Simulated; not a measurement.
**Lattice dynamics of Al (Fm-3m, 1 atom in the cell)**

Task: relax Al (Fm-3m, 1 atom in the cell), then find its harmonic phonons.

Main program and level: unnamed code; DFT PBEsol, scalar-relativistic, plane waves, PAW.

**1. The structure**

The structure is cubic, space group Fm-3m (No. 225). Conventional cell: a = 4.050 Å, b = 4.050 Å, c = 4.050 Å, α = 90.00°, β = 90.00°, γ = 90.00°. Nearest to Al lie 12 Al at 2.86 Å.

**2. Relaxation**

The cell and atoms are relaxed, since residual forces and stress would shift the frequencies.

Contents of input.yaml:

```yaml
crystal:
  lattice:
    - [0.0, 2.024805, 2.024805]
    - [2.024805, 0.0, 2.024805]
    - [2.024805, 2.024805, 0.0]
  atoms:
    - { symbol: Al, position: [0.0, 0.0, 0.0] }
kpoints:
  mp_grid: { grid: [22, 22, 22] }
hamiltonian:
  xc: pbesol
scf:
  occupations: { method: gaussian, width: 0.1 }
output:
  forces: true
  stress: true
  eigenvalues: true
  write_density: true
  write_potential: true
  elf: true
  volumetric_format: npy
relax:
  adjacent_minimum: "off"
  f_tol: 0.005
  max_steps: 80
  cell: { stress_tol: 0.05 }
```

Launch:

```console
dft run input.yaml --threads 4 --pin off --max-ram 7168MiB --backend cpu --events-out ev --progress --plain --runs-dir out
```

Numbers of over 12 decimals in the logs are rounded to 6 here.

Log:

```text
Engine: dft, aarch64-unknown-linux-gnu
Pseudopotentials: kind: paw
Pseudopotential: Al, paw, valence charge 3, recommended cutoff 420 eV (normal), Al.paw
Functional definition: PBEsol
  exchange = pbesol_x
  correlation = pbesol_c
Crystal: 1 atoms, lattice volume = 16.603 Å³
Basis set: ecut = 420 eV, 331 PW (Γ), exchange–correlation on 40×40×40 points (8 copies of the dense FFT grid, shifted against one another)
Bands: 6, of which v1, the nominal top of the filled ones, is band 2 counted from 1 (1 counted from 0)
Symmetry: 48 space group operations
Space group: Fm-3m (ITA 225), of the structure as read, at distance tolerance 2.6e-5 Å
k-points: 328 of 10648
Non-local potential: Al, projectors of the file, l = 0: 2, l = 1: 2, l = 2: 1
PAW form: soft (Blöchl's): semilocal exchange-correlation on the pseudo side does not see the compensation charge
PAW frozen core: Al, regenerated for the run's functional, and the local potential with it (the file was generated under x = pbe(κ = 0.804, μ = 0.219515), c = pbe(β = 0.066725))
PAW one-centre angular grid: Al, 110 points (default); XC on 64 Gauss nodes
Initial density: superposition of atomic densities (neutral atoms: chi_scale 0, normalization atom), corrected by the library's trained network
Initial wavefunctions: pseudopotential atomic-orbital guess
Functional: x = pbesol(κ = 0.804, μ = 0.123457), c = pbesol(β = 0.046)
SCF iter   1: F=—  HF=-524.548105 eV  |F-HF|=—  |Δ(HF+E_count)|=         —  Δρ=6.42e-4  dr2=2.56e-5  ethr=1.77e-3  ⟨swp⟩=4.7  Hψ=16858  notcnv=0
preconditioner: auto → none  [metal: Δε(μ)=0.047 eV  Ē_g=13.121 eV  σ=0.100 eV  W_gap=0.26  n_scr=0 (ndim 8)  ℏωp=15.8 eV  f_vac=0.000  D(μ)=0.32/eV (n_scr^D=0)]
SCF iter   2: F=—  HF=-524.548132 eV  |F-HF|=—  |Δ(HF+E_count)|=   2.71e-5  Δρ=3.25e-4  dr2=6.37e-6  ethr=8.55e-7  ⟨swp⟩=2.0  Hψ=4982  notcnv=0
iter 3 did not close the SCF: its close was put off for the readings that it lacked (scf_convergence_deferred on its scf_iter line)
SCF iter   3: F=-524.548138 eV  HF=-524.548138 eV  |F-HF|=2.02e-8  |Δ(HF+E_count)|=   5.78e-6  Δρ=1.74e-5  dr2=5.60e-8  ethr=2.12e-7  ⟨swp⟩=1.0  Hψ=1809  notcnv=0
iter 4 did not close the SCF: its close was put off for the readings that it lacked (scf_convergence_deferred on its scf_iter line)
SCF iter   4: F=-524.548138 eV  HF=-524.548138 eV  |F-HF|=2.84e-9  |Δ(HF+E_count)|=   1.56e-8  Δρ=6.54e-6  dr2=7.83e-9  ethr=1.87e-9  ⟨swp⟩=1.1  Hψ=1841  notcnv=0
iter 5 did not close the SCF: its close was put off for the readings that it lacked (scf_convergence_deferred on its scf_iter line)
SCF iter   5: F=-524.548138 eV  HF=-524.548138 eV  |F-HF|=8.87e-12  |Δ(HF+E_count)|=   2.60e-9  Δρ=3.76e-7  dr2=2.52e-11  ethr=2.61e-10  ⟨swp⟩=1.0  Hψ=1809  notcnv=0
SCF iter   6: F=-524.548138 eV  HF=-524.548138 eV  |F-HF|=1.71e-12  |Δ(HF+E_count)|=  8.87e-12  Δρ=1.56e-7  dr2=4.41e-12  ethr=1.00e-12  ⟨swp⟩=3.9  Hψ=7736  notcnv=0
SCF 1 converged in 6 iterations: F = -524.548138 eV  dr2 = 4.41e-12
  greatest PAW one-centre occupation: 0.449 electrons in one spin orbital (limit 2), on the Al atom at site 0 (counted from 0), in its partial waves of l = 0
relax step   1: F+E_penalty+E_count = -524.54813785 eV  Δ(F+E_penalty+E_count) = +0.000e0 eV  max|allowed force component| = 0.000e0 eV/Å  Δτ_max = 0.0000 Å  P = -1.969 GPa  Ω = 16.603 Å³  (6 SCF iters, accepted)
Crystal: 1 atoms, lattice volume = 16.123 Å³
Initial density: handed on by an earlier stage of this run
Initial wavefunctions: those handed on with the density
iter 1 solved again at ethr=2.90e-6 eV; its pass at ethr=3.10e-3 eV (dr2=8.71e-5 eV) is discarded
SCF iter   1: F=—  HF=-524.550963 eV  |F-HF|=—  |Δ(HF+E_count)|=         —  Δρ=7.74e-4  dr2=9.57e-5  ethr=2.90e-6  ⟨swp⟩=2.3  Hψ=19750  notcnv=0
preconditioner: auto → none  [metal: Δε(μ)=0.031 eV  Ē_g=13.382 eV  σ=0.100 eV  W_gap=0.17  n_scr=0 (ndim 8)  ℏωp=16.0 eV  f_vac=0.000  D(μ)=0.33/eV (n_scr^D=0)]
SCF iter   2: F=—  HF=-524.550884 eV  |F-HF|=—  |Δ(HF+E_count)|=   7.91e-5  Δρ=3.73e-4  dr2=2.20e-5  ethr=2.90e-6  ⟨swp⟩=1.0  Hψ=1968  notcnv=0
SCF iter   3: F=-524.550855 eV  HF=-524.550855 eV  |F-HF|=1.50e-9  |Δ(HF+E_count)|=   2.90e-5  Δρ=5.18e-6  dr2=2.93e-9  ethr=3.33e-9  ⟨swp⟩=6.5  Hψ=11602  notcnv=0
SCF 2 converged in 3 iterations: F = -524.550855 eV  dr2 = 2.93e-9
relax step   2: F+E_penalty+E_count = -524.55085494 eV  Δ(F+E_penalty+E_count) = -2.717e-3 eV  max|allowed force component| = 0.000e0 eV/Å  Δτ_max = 0.0000 Å  P = +0.342 GPa  Ω = 16.123 Å³  energy of the carried Pulay correction = +1.921e-4 eV  (3 SCF iters, dr2 threshold 1.00e-7 eV, accepted)
Crystal: 1 atoms, lattice volume = 16.192 Å³
iter 1 solved again at ethr=6.89e-8 eV; its pass at ethr=3.10e-3 eV (dr2=2.07e-6 eV) is discarded
SCF iter   1: F=—  HF=-524.550885 eV  |F-HF|=—  |Δ(HF+E_count)|=         —  Δρ=1.18e-4  dr2=2.27e-6  ethr=6.89e-8  ⟨swp⟩=2.6  Hψ=18550  notcnv=0
preconditioner: auto → none  [metal: Δε(μ)=0.023 eV  Ē_g=13.345 eV  σ=0.100 eV  W_gap=0.13  n_scr=0 (ndim 8)  ℏωp=16.0 eV  f_vac=0.000  D(μ)=0.33/eV (n_scr^D=0)]
SCF iter   2: F=—  HF=-524.550898 eV  |F-HF|=—  |Δ(HF+E_count)|=   1.28e-5  Δρ=5.65e-5  dr2=5.15e-7  ethr=6.89e-8  ⟨swp⟩=1.0  Hψ=1968  notcnv=0
SCF iter   3: F=-524.550898 eV  HF=-524.550898 eV  |F-HF|=4.02e-11  |Δ(HF+E_count)|=   6.52e-7  Δρ=7.37e-7  dr2=4.74e-11  ethr=3.33e-9  ⟨swp⟩=5.0  Hψ=7038  notcnv=0
SCF 3 converged in 3 iterations: F = -524.550898 eV  dr2 = 4.74e-11
relax step   3: F+E_penalty+E_count = -524.55089758 eV  Δ(F+E_penalty+E_count) = -4.264e-5 eV  max|allowed force component| = 0.000e0 eV/Å  Δτ_max = 0.0000 Å  P = -0.014 GPa  Ω = 16.192 Å³  energy of the carried Pulay correction = +1.640e-4 eV  (3 SCF iters, dr2 threshold 1.00e-7 eV, accepted)
Initial wavefunctions: pseudopotential atomic-orbital guess (no wavefunctions were taken with the density)
iter 1 solved again at ethr=3.00e-9 eV; its pass at ethr=3.10e-3 eV (dr2=8.99e-8 eV) is discarded
SCF iter   1: F=—  HF=-524.550737 eV  |F-HF|=—  |Δ(HF+E_count)|=         —  Δρ=1.83e-5  dr2=5.02e-9  ethr=3.00e-9  ⟨swp⟩=3.3  Hψ=23055  notcnv=0
SCF iter   2: F=—  HF=-524.550752 eV  |F-HF|=—  |Δ(HF+E_count)|=   1.49e-5  Δρ=9.15e-6  dr2=1.24e-9  ethr=1.67e-10  ⟨swp⟩=2.0  Hψ=2456  notcnv=0
SCF iter   3: F=-524.550752 eV  HF=-524.550752 eV  |F-HF|=2.50e-12  |Δ(HF+E_count)|=   3.63e-9  Δρ=2.48e-7  dr2=6.92e-12  ethr=1.00e-12  ⟨swp⟩=3.5  Hψ=7715  notcnv=0
SCF 4 converged in 3 iterations: F = -524.550752 eV  dr2 = 6.92e-12
relax step   4: F+E_penalty+E_count = -524.55075159 eV  Δ(F+E_penalty+E_count) = +1.460e-4 eV  max|allowed force component| = 0.000e0 eV/Å  Δτ_max = 0.0000 Å  P = -0.030 GPa  Ω = 16.192 Å³  stress off target by 3.00e-2 GPa  SCF on the basis re-selected at this cell (its energy is not comparable with the rows above)  (3 SCF iters)
basis re-selected at this cell: Δ(F+E_penalty+E_count) = +1.460e-4 eV, ΔP = -0.016 GPa vs the last step (what re-selecting the basis moved, of the pressure what is left beyond the Pulay correction that the steps carried, after the strain that the cell walked since its last selection, with what the two solves' SCF thresholds leave and, on support functions, any second-order correction that the steps lacked; it is no measure of the basis error at this ecutwfc). This SCF's stress stands 3.00e-2 GPa from its target on what of the cell is left free (relax.cell.stress_tol is 5.00e-2 GPa) and its largest allowed force component is 0.00e0 eV/Å (relax.f_tol is 5.00e-3 eV/Å): [rest of the remark cut]
SCF converged after 3 iterations
Free energy (F): -524.550752 eV
Harris-Foulkes:  -524.550752 eV  (|F-HF|=2.50e-12)
Internal energy: -524.549096 eV  (E = F + TS)
E sigma→0 (E₀):  -524.549924 eV
Entropy (-TS):   -0.001656 eV (-1.656 meV/atom)
Fermi energy:    8.048647 eV
--- Per-component energies (eV) ---
  E_band       = 10.827084
  E_kinetic    = 23.109840
  E_local      = 10.051898  (includes V_loc(G=0)·N_el)
  E_nonlocal   = 10.399181
  E_hartree    = 0.107112
  E_xc         = -39.520723
  E_vxc        = -29.309120  (∫ρ·V_xc dr)
  E_paw        = -454.737555  (= ΣΔE_a)
  E_vpaw       = -3.638936  (= ΣTr[D̂ρ^β])
  E_aug_tail   = -0.000003  (compensation charges beyond the density's cutoff)
  E_ewald      = -73.977985
  E_core_change = 0.019139  (= ΣΔE_core)
  E_smearing   = -0.001656  (= −TS)
  E_closure    = 0.000000  (closes the sum)
  Σ components = -524.550752   (vs F -524.550752, Δ=0.00e0)
--- Forces (eV/Å), atoms counted from 1 ---
  atom   1  Al    -0.00000000    -0.00000000    -0.00000000
  max |Σ_I F_I| component: 4.62e-33 eV/Å
--- Stress (GPa, compression-positive) ---
       -0.030014       0.000000       0.000000
        0.000000      -0.030014       0.000000
        0.000000       0.000000      -0.030014
  P = ⅓ Tr σ = -0.0300 GPa (-0.300 kbar)
--- Band table (eV; the first three rows and the last of 328) ---
  k-point 0: bands = ["-3.1711", "20.6969", "20.6969", "20.6969", "22.4040", "22.4040"]
  k-point 1: bands = ["-3.1143", "19.6087", "20.4986", "20.4986", "22.6904", "22.6904"]
  k-point 2: bands = ["-2.9439", "17.8362", "20.1119", "20.1119", "23.0265", "23.3315"]
  k-point 327: bands = ["6.8514", "7.6140", "8.0897", "9.4357", "22.8836", "24.2305"]
--- Relaxed structure (3 steps of the walk, 3 accepted, 1 SCFs on fresh bases) ---
  F+E_penalty+E_count = -524.55075159 eV   max|allowed force component| = 0.000e0 eV/Å   (the final SCF, on the basis selected at the relaxed cell)
  cell:  # Å, volume = 16.1921 Å³
    - [0, 2.007974, 2.007974]
    - [2.007974, 0, 2.007974]
    - [2.007974, 2.007974, 0]
  atoms:
    - { symbol: Al, position: [0.0, 0.0, 0.0] }
```

Wall time 2.9 s (4 threads of Arm Neoverse V1, shared host); peak memory 0.32 GiB.

Step by step:

| step | energy less that of the first step (eV) | largest force component (eV/Å) | pressure (GPa) | volume (Å³) |
| --- | --- | --- | --- | --- |
| 1 | 0.0000 | 0.0000 | -1.97 | 16.60 |
| 2 | -0.0027 | 0.0000 | 0.34 | 16.12 |
| 3 | -0.0028 | 0.0000 | -0.01 | 16.19 |
| 4* | -0.0026 | 0.0000 | -0.03 | 16.19 |

Relaxation steps marked * repeat the geometry before them on a plane-wave basis chosen anew for their cell, so energy and pressure can jump there.

| conventional cell, symmetrised | before | after | change |
| --- | --- | --- | --- |
| a (Å) | 4.050 | 4.016 | -0.8 % |
| b (Å) | 4.050 | 4.016 | -0.8 % |
| c (Å) | 4.050 | 4.016 | -0.8 % |
| volume (Å³/atom) | 16.60 | 16.19 | -2.5 % |

Final coordinates:

```xyz
1
Lattice="0.0000 2.0080 2.0080 2.0080 0.0000 2.0080 2.0080 2.0080 0.0000" Properties=species:S:1:pos:R:3 pbc="T T T"
Al    0.0000    0.0000    0.0000
```

This step gave:

```
pressure          : -0.03001 GPa
volume per atom   : 16.19 Å³
gap on the k-mesh : 0 eV
```

Valence density in the ac plane of the conventional cell at fractional y = 0.000, with atoms of Al within 0.2 Å of it. It is the smooth field of the valence electrons, not physical close to the nuclei.

Ten even steps from '0' (0.07 e/Å³) to '9' (0.21 e/Å³), each cell a mean:
```
01597543468840
35898655568974
78998877789998
88899998999988
66789855699866
45688511269754
34687300158753
34688400159754
55689743589865
77899987899887
89999888889999
56998666678985
12697544568851
01587533468730
```
Columns run along a (4.0 Å), rows up along c (4.0 Å), edges of the conventional cell, whose origin can differ from the input's. Atoms in or near the plane, at fractional coordinates: Al at (0.00, 0.00), Al at (0.50, 0.50).

Electrostatic potential energy in the ac plane of the conventional cell at fractional y = 0.000, with atoms of Al within 0.2 Å of it. With pseudopotentials it is smooth inside the atoms' cores, unlike the true potential.

Values in eV, 14 rows by 14 columns, each cell a mean:
```
  1  -4 -10  -2   6   9  10  10  10   8   4  -7  -9  -1
 -7  -9  -7   2   7   9   9   9   9   8   5  -2  -9  -9
 -8  -5   0   5   7   7   6   6   6   7   7   3  -2  -7
  3   4   6   7   5   2  -2  -3  -1   3   6   7   5   4
  8   8   8   6   0  -7 -10 -10  -9  -5   3   7   8   8
 10  10   8   4  -5  -9  -4  -2  -7  -9  -1   6   9  10
 10  10   8   3  -8  -7   1   4  -2 -10  -3   6   9  10
 10  10   8   4  -7  -9  -1   1  -4 -10  -2   6   9  10
  9   9   8   5  -2  -9  -9  -7  -9  -7   2   7   9   9
  6   6   7   7   3  -2  -7  -8  -5   0   5   7   7   6
 -3  -1   3   6   7   5   4   3   4   6   7   5   2  -2
-10  -9  -5   3   7   8   8   8   8   8   6   0  -7 -10
 -2  -7  -9  -1   6   9  10  10  10   8   4  -5  -9  -4
  4  -2 -10  -3   6   9  10  10  10   8   3  -8  -7   1
```
Columns run along a (4.0 Å; values clipped at the 3rd and 97th percentile), rows up along c (4.0 Å), edges of the conventional cell, whose origin can differ from the input's. Atoms in or near the plane, at fractional coordinates: Al at (0.00, 0.00), Al at (0.50, 0.50).

ELF in the ac plane of the conventional cell at fractional y = 0.000, with atoms of Al within 0.2 Å of it. It is the smooth field of the valence electrons, not physical close to the nuclei.

Ten even steps from '_' (0.07) to '@' (0.62), each cell a mean:
```
____--####++----==**##**..__
__::**@@%%**++==++##%%%%==..
++##@@@@@@%%######%%@@@@%%**
##%%@@@@@@@@####%%@@@@@@%%##
++**##@@@@**--::==%%@@%%##**
--==**%%##::______==%%##++==
::--++##++____::__::####==--
--==**##**..______--####++--
==++##%%%%==..__::**@@%%**++
####%%@@@@%%**++##@@@@@@%%##
##%%@@@@@@%%####%%@@@@@@@@##
::==%%@@%%##**++**##@@@@**--
____==%%##++==--==**%%##::__
::__::####==--::--++##++____
```
Columns run along a (4.0 Å), rows up along c (4.0 Å), edges of the conventional cell, whose origin can differ from the input's. Atoms in or near the plane, at fractional coordinates: Al at (0.00, 0.00), Al at (0.50, 0.50).

In this step the volume went from 16.60 to 16.19 Å³/atom.

**3. Tight relaxation**

Phonons need a cell at rest on their own settings, so the relaxation is repeated with tight tolerances on forces and stress, using the mesh and the filling of the phonon run that follows.

input.yaml, the sections that differ from step 2:

```yaml
crystal:
  lattice:
    - [0.0, 2.0079740398, 2.0079740398]
    - [2.0079740398, 0.0, 2.0079740398]
    - [2.0079740398, 2.0079740398, 0.0]
  atoms:
    - { symbol: Al, position: [0.0, 0.0, 0.0] }
kpoints:
  mp_grid: { grid: [24, 24, 24] }
scf:
  occupations: { method: methfessel_paxton, width: 0.2 }
relax:
  adjacent_minimum: "off"
  f_tol: 0.001
  max_steps: 60
  cell: { stress_tol: 0.01 }
# hamiltonian, output: as in step 2
```

Log:

```text
[...]
Crystal: 1 atoms, lattice volume = 16.192 Å³
Basis set: ecut = 420 eV, 331 PW (Γ), exchange–correlation on 40×40×40 points (8 copies of the dense FFT grid, shifted against one another)
Bands: 6, of which v1, the nominal top of the filled ones, is band 2 counted from 1 (1 counted from 0)
Symmetry: 48 space group operations
[...]
k-points: 413 of 13824
[...]
0.000000       0.000000      -0.001228
  P = ⅓ Tr σ = -0.0012 GPa (-0.012 kbar)
--- Band table (eV; the first three rows and the last of 413) ---
[...]
--- Relaxed structure (3 steps of the walk, 3 accepted, 1 SCFs on fresh bases) ---
[...]
cell:  # Å, volume = 16.1644 Å³
    - [0, 2.006828, 2.006828]
    - [2.006828, 0, 2.006828]
    - [2.006828, 2.006828, 0]
  atoms:
    - { symbol: Al, position: [0.0, 0.0, 0.0] }
[key lines of the parts left out:]
SCF converged after 4 iterations
Free energy (F): -524.546881 eV
Fermi energy:    8.111101 eV
```

Elapsed: 3.4 s, on 4 threads; peak memory 0.34 GiB; 12 s of CPU time.

Little changed from the start: no atom moved by 0.005 Å and no cell edge by 0.1 %.

Numbers from this step:

```
pressure        : -0.001228 GPa
volume per atom : 16.16 Å³
```

Valence density in the ac plane of the conventional cell at fractional y = 0.000, with atoms of Al within 0.2 Å of it. It is the smooth field of the valence electrons, not physical close to the nuclei.

Values in e/Å³, 14 rows by 14 columns, each cell a mean:
```
0.07 0.09 0.15 0.20 0.18 0.15 0.13 0.13 0.14 0.16 0.19 0.19 0.13 0.08
0.11 0.14 0.19 0.21 0.19 0.16 0.15 0.14 0.15 0.17 0.20 0.21 0.17 0.13
0.18 0.20 0.21 0.21 0.20 0.19 0.18 0.18 0.18 0.19 0.20 0.22 0.21 0.19
0.19 0.20 0.20 0.21 0.21 0.21 0.20 0.20 0.20 0.21 0.21 0.20 0.20 0.19
0.16 0.16 0.18 0.20 0.21 0.19 0.15 0.14 0.17 0.21 0.21 0.19 0.17 0.16
0.13 0.14 0.16 0.20 0.20 0.14 0.09 0.08 0.11 0.17 0.20 0.18 0.15 0.14
0.12 0.13 0.16 0.19 0.18 0.11 0.07 0.07 0.08 0.14 0.20 0.18 0.14 0.13
0.13 0.14 0.16 0.19 0.19 0.13 0.08 0.07 0.09 0.15 0.20 0.18 0.15 0.13
0.14 0.15 0.17 0.20 0.21 0.17 0.13 0.11 0.14 0.19 0.21 0.19 0.16 0.15
0.18 0.18 0.19 0.20 0.22 0.21 0.19 0.18 0.20 0.21 0.21 0.20 0.19 0.18
0.20 0.20 0.21 0.21 0.20 0.20 0.19 0.19 0.20 0.20 0.21 0.21 0.21 0.20
0.14 0.17 0.21 0.21 0.19 0.17 0.16 0.16 0.16 0.18 0.20 0.21 0.19 0.15
0.08 0.11 0.17 0.20 0.18 0.15 0.14 0.13 0.14 0.16 0.20 0.20 0.14 0.09
0.07 0.08 0.14 0.20 0.18 0.14 0.13 0.12 0.13 0.16 0.19 0.18 0.11 0.07
```
Columns run along a (4.0 Å), rows up along c (4.0 Å), edges of the conventional cell, whose origin can differ from the input's. Atoms in or near the plane, at fractional coordinates: Al at (0.00, 0.00), Al at (0.50, 0.50).

Electrostatic potential energy in the ac plane of the conventional cell at fractional y = 0.000, with atoms of Al within 0.2 Å of it. With pseudopotentials it is smooth inside the atoms' cores, unlike the true potential.

Ten even steps from '0' (-10 eV) to '9' (10 eV), each cell a mean:
```
52037999986104
10158999987300
12478877888631
66787533467876
88874100026888
99862023104899
99861156303799
99861045203799
99873001015899
78886311247887
34678766678753
00268888887410
31048999986202
63037999986115
```
Columns run along a (4.0 Å; values clipped at the 3rd and 97th percentile), rows up along c (4.0 Å), edges of the conventional cell, whose origin can differ from the input's. Atoms in or near the plane, at fractional coordinates: Al at (0.00, 0.00), Al at (0.50, 0.50).

ELF in the ac plane of the conventional cell at fractional y = 0.000, with atoms of Al within 0.2 Å of it. It is the smooth field of the valence electrons, not physical close to the nuclei.

Values, 14 rows by 14 columns, each cell a mean:
```
0.11 0.07 0.24 0.49 0.47 0.36 0.28 0.26 0.31 0.41 0.51 0.40 0.15 0.09
0.10 0.20 0.44 0.58 0.52 0.43 0.36 0.34 0.38 0.46 0.55 0.54 0.33 0.15
0.36 0.46 0.59 0.61 0.57 0.52 0.47 0.46 0.49 0.54 0.60 0.61 0.54 0.40
0.49 0.53 0.57 0.60 0.61 0.58 0.49 0.46 0.52 0.60 0.62 0.60 0.55 0.51
0.39 0.42 0.49 0.57 0.59 0.44 0.24 0.19 0.31 0.51 0.60 0.54 0.46 0.41
0.29 0.33 0.42 0.53 0.46 0.20 0.07 0.08 0.11 0.31 0.52 0.49 0.38 0.31
0.24 0.29 0.39 0.49 0.36 0.10 0.11 0.18 0.08 0.19 0.46 0.46 0.34 0.26
0.26 0.31 0.41 0.51 0.40 0.15 0.09 0.11 0.07 0.24 0.49 0.47 0.36 0.28
0.34 0.38 0.46 0.55 0.54 0.33 0.15 0.10 0.20 0.44 0.58 0.52 0.43 0.36
0.46 0.49 0.54 0.60 0.61 0.54 0.40 0.36 0.46 0.59 0.61 0.57 0.52 0.47
0.46 0.52 0.60 0.62 0.60 0.55 0.51 0.49 0.53 0.57 0.60 0.61 0.58 0.49
0.19 0.31 0.51 0.60 0.54 0.46 0.41 0.39 0.42 0.49 0.57 0.59 0.44 0.24
0.08 0.11 0.31 0.52 0.49 0.38 0.31 0.29 0.33 0.42 0.53 0.46 0.20 0.07
0.18 0.08 0.19 0.46 0.46 0.34 0.26 0.24 0.29 0.39 0.49 0.36 0.10 0.11
```
Columns run along a (4.0 Å), rows up along c (4.0 Å), edges of the conventional cell, whose origin can differ from the input's. Atoms in or near the plane, at fractional coordinates: Al at (0.00, 0.00), Al at (0.50, 0.50).

The forces vanish by symmetry and the pressure is -0.001 GPa, within the tolerances set. The cell now holds 16.16 Å³/atom.

(Continued in part 2 of 2.)

[Logs are printed without paths, hosts, clocks, repeated set-up lines and the standing remarks that a program may print on its own settings, such as how far it seeks lower states.]

[Hosts, paths, dates, database ids (printed as entryN), source tags and the programs' standing remarks are cut or masked in the printed files.]
